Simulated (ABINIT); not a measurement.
# Quasiparticle gap of HCl (Imm2) in ABINIT, part 3 of 3

How does a plane-wave GW calculation on HCl (Imm2) run from the first input to the gap?

ABINIT 10.8.3; LDA and many-body steps on it, plane waves. Known limits of the many-body steps: not at the basis limit; coarse k mesh.

So far. Step 3 (Bands along the symmetry lines): The gap is 4.804 eV, as in the run before at this level. Step 4 (Empty states on the mesh, 4×4×4 mesh, 48 bands): On this mesh the gap is 4.804 eV.

**5. Screening, 4×4×4 mesh, 44 bands, screening to 108.8 eV**

The RPA dielectric matrix is built and inverted for each q.

This step: RPA screening on LDA, plane waves, norm-conserving pseudopotentials.

File run.abi:

```
acell 3*1.0 Angstrom
rprim 
  -2.125369000000 2.874181000000 2.171904000000
  2.125369000000 -2.874181000000 2.171904000000
  2.125369000000 2.874181000000 -2.171904000000
ntypat 2
znucl 1 17
natom 2
typat 1 2
xred 
  0.686524000000 0.686524000000 0.000000000000
  0.981476000000 0.981476000000 0.000000000000
pp_dirpath "pseudos"
pseudos "H.upf, Cl.upf"
ecut 31
ngkpt 4 4 4
nshiftk 1
shiftk 0 0 0
kptopt 1
chksymbreak 0
istwfk *1
occopt 1
irdwfk 1
optdriver 3
nband 44
ecuteps 4
inclvkb 2
awtr 1
symchi 1
indata_prefix "in"
outdata_prefix "out"
tmpdata_prefix "tmp"
```

Run with:

```
$ OMP_NUM_THREADS=1 mpirun -n 8 abinit run.abi > log
```

Numbers of over 12 decimals in the logs are rounded to 6 here.

The log of the run:

```text
.Version 10.8.3 of ABINIT. v10.8.2 released Aug 2026.

 Symmetries : space group Im m 2 (# 44); Bravais oI (body-center ortho.)
[... echo of the input left out ...]
== DATASET  1 ==================================================================
-   mpi_nproc: 8, omp_nthreads: 1 (-1 if OMP is not activated)

--- !DatasetInfo
iteration_state: {dtset: 1, }
dimensions: {natom: 2, nkpt: 18, mband: 44, nsppol: 1, nspinor: 1, nspden: 1, mpw: 2970, }
cutoff_energies: {ecut:  31.0, pawecutdg:  -1.0, }
electrons: {nelect:   8.00000000E+00, charge:   0.00000000E+00, occopt:   1.00000000E+00, tsmear:   1.00000000E-02, }

 SCREENING: Calculation of the susceptibility and dielectric matrices

 Based on a program developped by R.W. Godby, V. Olevano, G. Onida, and L. Reining.
 Incorporated in ABINIT by V. Olevano, G.-M. Rignanese, and M. Torrent.
.Using double precision arithmetic ; gwpc =  8

[... cell and pseudopotentials left out ...]
--------------------------------------------------------------------------------

 ==== K-mesh for the wavefunctions ====
 Number of points in the irreducible wedge :    18
[... list of points left out ...]
 Together with  4 symmetry operations and time-reversal symmetry
 yields    64 points in the full Brillouin Zone.

 ==== Q-mesh for the screening function ====
 Number of points in the irreducible wedge :    18
[... list of points left out ...]
 Together with  4 symmetry operations and time-reversal symmetry
 yields    64 points in the full Brillouin Zone.

 setmesh: FFT mesh size selected  =    45x   45x   45
          total number of points  =        91125

 vcoul_init : cutoff-mode = AUXILIARY_FUNCTION
 q-points for optical limit:   1
     1)      0.000010    0.000020    0.000030

- screening: taking advantage of time-reversal symmetry
- Maximum band index for partially occupied states nbvw = 4
- Remaining bands to be divided among processors   nbcw = 40
- Number of bands treated by each node ~5

 Number of electrons calculated from density =    8.0000; Expected =    8.0000
 average of density, n =  0.022338
 r_s =    2.2027
 omega_plasma =   14.4171 [eV]

 calculating chi0 at frequencies [eV] :
  1    0.000000E+00    0.000000E+00
  2    0.000000E+00    1.441709E+01

--------------------------------------------------------------------------------
  q-point number  1        q = ( 0.000000, 0.000000, 0.000000) [r.l.u.]
--------------------------------------------------------------------------------
[... chi0 elements left out ...]
 For q-point:  0.000010 0.000020 0.000030
  dielectric constant =   1.7847
  dielectric constant without local fields =   2.1154

  Average fulfillment of the sum rule on Im[epsilon] for q-point    1 :     61.80  [%]
[... wings left out ...]
  q-point number  2        q = ( 0.250000, 0.000000, 0.000000) [r.l.u.]
--------------------------------------------------------------------------------
[... chi0 elements left out ...]
  Average fulfillment of the sum rule on Im[epsilon] for q-point    2 :     76.62  [%]

 [... 16 further q-points ...]
```

It took 2 min on 8 MPI ranks of Arm Neoverse N1, shared host; peak memory 2.6 GiB.

Numbers from this step:

```
ε∞ with local fields, on this mesh, along the program's q direction : 1.785
the same without local fields                                       : 2.115
plasma frequency                                                    : 14.42 eV
plane waves in the screening matrix                                 : 137
```

Local fields lower ε∞ by 16 %. On a Γ-centred mesh this coarse the value itself is usually too large, while a short band sum pulls it down.

**6. Self-energy, 4×4×4 mesh, 44 bands, screening to 108.8 eV**

The self-energy is evaluated for the states that the input lists, and the levels follow from it, in one-shot runs by the linearised quasiparticle equation.

This step: G0W0 on LDA, plane waves, norm-conserving pseudopotentials.

Changes to run.abi since step 5:

```diff
@@ -23,8 +23,15 @@
 irdwfk 1
-optdriver 3
+optdriver 4
 nband 44
+gwcalctyp 0
+ecutsigx 31
+symsigma 1
+nkptgw 1
+kptgw 
+  0.0000000000 0.0000000000 0.0000000000
+bdgw 
+  3 6
 ecuteps 4
-inclvkb 2
-awtr 1
-symchi 1
+irdscr 1
+ppmodel 1
 indata_prefix "in"
```

The log of the run:

```text
.Version 10.8.3 of ABINIT. v10.8.2 released Aug 2026.

 Symmetries : space group Im m 2 (# 44); Bravais oI (body-center ortho.)
[... echo of the input left out ...]
== DATASET  1 ==================================================================
-   mpi_nproc: 8, omp_nthreads: 1 (-1 if OMP is not activated)

--- !DatasetInfo
iteration_state: {dtset: 1, }
dimensions: {natom: 2, nkpt: 18, mband: 44, nsppol: 1, nspinor: 1, nspden: 1, mpw: 2970, }
cutoff_energies: {ecut:  31.0, pawecutdg:  -1.0, }
electrons: {nelect:   8.00000000E+00, charge:   0.00000000E+00, occopt:   1.00000000E+00, tsmear:   1.00000000E-02, }

 SIGMA: Calculation of the GW corrections

 Based on a program developped by R.W. Godby, V. Olevano, G. Onida, and L. Reining.
 Incorporated in ABINIT by V. Olevano, G.-M. Rignanese, and M. Torrent.
.Using double precision arithmetic ; gwpc =  8

[... cell and pseudopotentials left out ...]
--------------------------------------------------------------------------------

 ==== K-mesh for the wavefunctions ====
 Number of points in the irreducible wedge :    18
[... list of points left out ...]
 Together with  4 symmetry operations and time-reversal symmetry
 yields    64 points in the full Brillouin Zone.

 ==== Q-mesh for screening function ====
 Number of points in the irreducible wedge :    18
[... list of points left out ...]
 Together with  4 symmetry operations and time-reversal symmetry
 yields    64 points in the full Brillouin Zone.

 vcoul_init : cutoff-mode = AUXILIARY_FUNCTION
 q-points for optical limit:   1
     1)      0.000010    0.000020    0.000030
 setmesh: FFT mesh size selected  =    45x   45x   45
          total number of points  =        91125

 Number of electrons calculated from density =    8.0000; Expected =    8.0000
 average of density, n =  0.022338
 r_s =    2.2027
 omega_plasma =   14.4171 [eV]

 === KS Band Gaps ===
  >>>> For spin  1
   Minimum direct gap =   4.8039 [eV], located at k-point      :   0.0000  0.0000  0.0000
   Fundamental gap    =   4.8039 [eV], Top of valence bands at :   0.0000  0.0000  0.0000
                                       Bottom of conduction at :   0.0000  0.0000  0.0000
 SIGMA fundamental parameters:
 PLASMON POLE MODEL  1
 number of plane-waves for SigmaX                 2929
 number of plane-waves for SigmaC and W            137
 number of plane-waves for wavefunctions          2929
 number of bands                                    44
 number of independent spin polarizations            1
 number of spinorial components                      1
 number of k-points in IBZ                          18
 number of q-points in IBZ                          18
 number of symmetry operations                       4
 number of k-points in BZ                           64
 number of q-points in BZ                           64
 number of frequencies for dSigma/dE                 9
 frequency step for dSigma/dE [eV]                0.25
 number of omega for Sigma on real axis              0
 max omega for Sigma on real axis  [eV]           0.00
 zcut for avoiding poles [eV]                     0.10

 EPSILON^-1 parameters (SCR file):
 dimension of the eps^-1 matrix on file            137
 dimension of the eps^-1 matrix used               137
 number of plane-waves for wavefunctions          2929
 number of bands                                    44
 number of q-points in IBZ                          18
 number of frequencies                               2
 number of real frequencies                          1
 number of imag frequencies                          1

 matrix elements of self-energy operator (all in [eV])

 Perturbative Calculation

--- !SelfEnergy_ee
iteration_state: {dtset: 1, }
kpoint     : [   0.000,    0.000,    0.000, ]
spin       : 1
KS_gap     :    4.804
QP_gap     :    9.040
Delta_QP_KS:    4.236
data: !SigmaeeData |
     Band     E0 <VxcDFT>   SigX SigC(E0)      Z dSigC/dE  Sig(E)    E-E0       E
        3  -4.126 -14.190 -19.043   1.880   0.826  -0.211 -16.645  -2.455  -6.581
        4  -4.116 -14.184 -19.052   1.873   0.826  -0.211 -16.657  -2.473  -6.590
        5   0.687  -7.481  -3.244  -2.231   0.879  -0.138  -5.718   1.763   2.450
        6   4.450  -9.304  -4.337  -2.269   0.867  -0.154  -6.965   2.339   6.789

== END DATASET(S) ==============================================================
================================================================================

 -outvars: echo values of variables after computation  --------
           etotal      0.0000000000E+00
            nband          44
             nkpt          18
          spgroup          44
 [... the other variables as echoed above ...]

 Calculation completed.
```

Run time: 6.7 s. Hardware: 8 MPI ranks; peak memory 2 GiB; 52 s of CPU time.

This step gave:

| Quantity | Value |
| --- | --- |
| G0W0 gap on the points computed | 9.031 eV |
| starting gap on the mesh | 4.804 eV |
| k of the valence top | 0, 0, 0 |
| k of the conduction bottom | 0, 0, 0 |
| Z at the valence top | 0.826 |
| Z at the conduction bottom | 0.879 |
| least direct G0W0 gap on the computed points | 9.031 eV |

The gap on the mesh goes from 4.80 eV to 9.03 eV, a correction of +4.23 eV.

Limits: finite bands, cutoff and mesh; coarse k mesh. v1 is the top filled band, c1 the lowest empty one. The levels before and after the correction (eV, zero at the valence-band top of each column):

```tsv
	conduction bottom	valence top
Kohn-Sham	4.80	0.00
G0W0	9.03	0.00
```

```tsv
	level	energy (eV)
Kohn-Sham	Γ v2	-0.009
Kohn-Sham	Γ v1	0.000
Kohn-Sham	Γ c1	4.804
Kohn-Sham	Γ c2	8.566
G0W0	Γ v2	0.000
G0W0	Γ v1	-0.009
G0W0	Γ c1	9.031
G0W0	Γ c2	13.370
```

**7. Where the time went**

Times are wall times on 8 MPI ranks of Arm Neoverse N1, shared host, good to a factor of about two.

```tsv
step	time	share	memory (GiB)
ground state	12 s	7 %	0.56
bands along the symmetry lines	12 s	7 %	0.51
empty states on the mesh	20 s	12 %	0.5
screening	2 min	70 %	2.6
self-energy	6.7 s	4 %	2.0
```

**8. Summary of results**

```yaml
lda_gap: 4.80 eV, direct
g0w0_gap_on_the_mesh: 9.03 eV
gw_settings: 4×4×4 mesh, 44 bands, screening to 108.8 eV, Godby-Needs plasmon pole
known_limits: not at the basis limit; coarse k mesh
```

What this shows: G0W0 moves the gap on the mesh from 4.80 eV to 9.03 eV (+4.23 eV), with Z of 0.83 and 0.88 at the edges. Local fields lower the RPA ε∞ on this mesh from 2.12 to 1.78; a Γ-centred mesh this coarse tends to raise both, most where the direct gap is narrow, while a short band sum lowers them. Only 1 of the mesh's irreducible points was corrected, so a valley elsewhere could overtake. The dearest step here is «screening». Bands and cutoff are finite, so the gap is not at the basis limit. The miss can reach some tenths of an eV and take either sign; the mesh is an error of its own. In the G0W0 run levels were corrected at 1 k point alone, so a gap called «on the mesh» is the least over those, and an edge elsewhere would be missed. The 4×4×4 mesh is coarse for this cell, which bears on the long-range parts of exchange and screening.

[Paths, hosts, dates, memory and timing lines, banners, echoed tables and standing remarks are left out of the program output.]

[Logs are printed without paths, hosts, clocks, repeated set-up lines and the standing remarks that a program may print on its own settings, such as how far it seeks lower states.]

[Runs of the session that timed out or met a known fault of the program may be left out.]

[Hosts, paths, dates, database ids (printed as entryN), source tags and the programs' standing remarks are cut or masked in the printed files.]

[G0W0 gaps are taken among the corrected bands and points alone; a level outside them can change the order at an edge.]

[Where the unnamed code stands beside ABINIT at settings called matched, ABINIT's density can come from a denser mesh and the files from another edition; pairs whose starting gaps differed by over 0.03 eV were left out, so agreement reads better than it is.]
